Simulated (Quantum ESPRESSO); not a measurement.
**E(M) of NdSb**

The structure is cubic, space group Fm-3m (No. 225). Conventional cell: a = 6.338 Å, b = 6.338 Å, c = 6.338 Å, α = 90.00°, β = 90.00°, γ = 90.00°. Nd has 6 Sb at 3.17 Å nearest. Nearest to Sb lie 6 Nd at 3.17 Å. Farther neighbours are not listed.

- method: PBE; plane waves with SSSP 1.3 efficiency PBE potentials, no spin-orbit coupling (and 1 further level or step)
- program: Quantum ESPRESSO 7.5
- settings of one run: SSSP 1.3 efficiency PBE, cutoff 680.28 eV, 8×8×8 k-mesh, 23 bands, fermi-dirac occupations, smearing width 0.136 eV, collinear spin, SCF threshold 4.00e-9, starting moments 3 0 μB
- cost: 10 runs, 12 min in all on 2 MPI ranks of AMD EPYC 9R45, shared host (the runs of this entry)
- notes: The run is spin-polarised, with a total moment of 3.13 μB a cell (absolute 3.39). Known weakness: open f shell state may not be lowest. The cell holds one seeded atom, so opposed orders, which may lie lower, cannot form in it. Open 4f shells have many stationary orbital fillings, so the state need not be the lowest, and spin-only moments miss the orbital part. Without a U the 4f states are treated as itinerant, which they seldom are.
- moment of the free run: 3.13 μB a cell
- energy at zero total moment: 1245 meV a cell over the lowest
- ΔE/ΔM² from the lowest point to 3.70 and to 2.64 μB: 410 and 749 meV/μB²

At zero total moment the site moments vanish, so the 1245 meV a cell is the energy of forming them. The points show one minimum alone.

[Hosts, paths, dates, database ids (printed as entryN), source tags and the programs' standing remarks are cut or masked in the printed files.]

[Where a cell is said to come from a database of computed structures, the database is the Materials Project.]
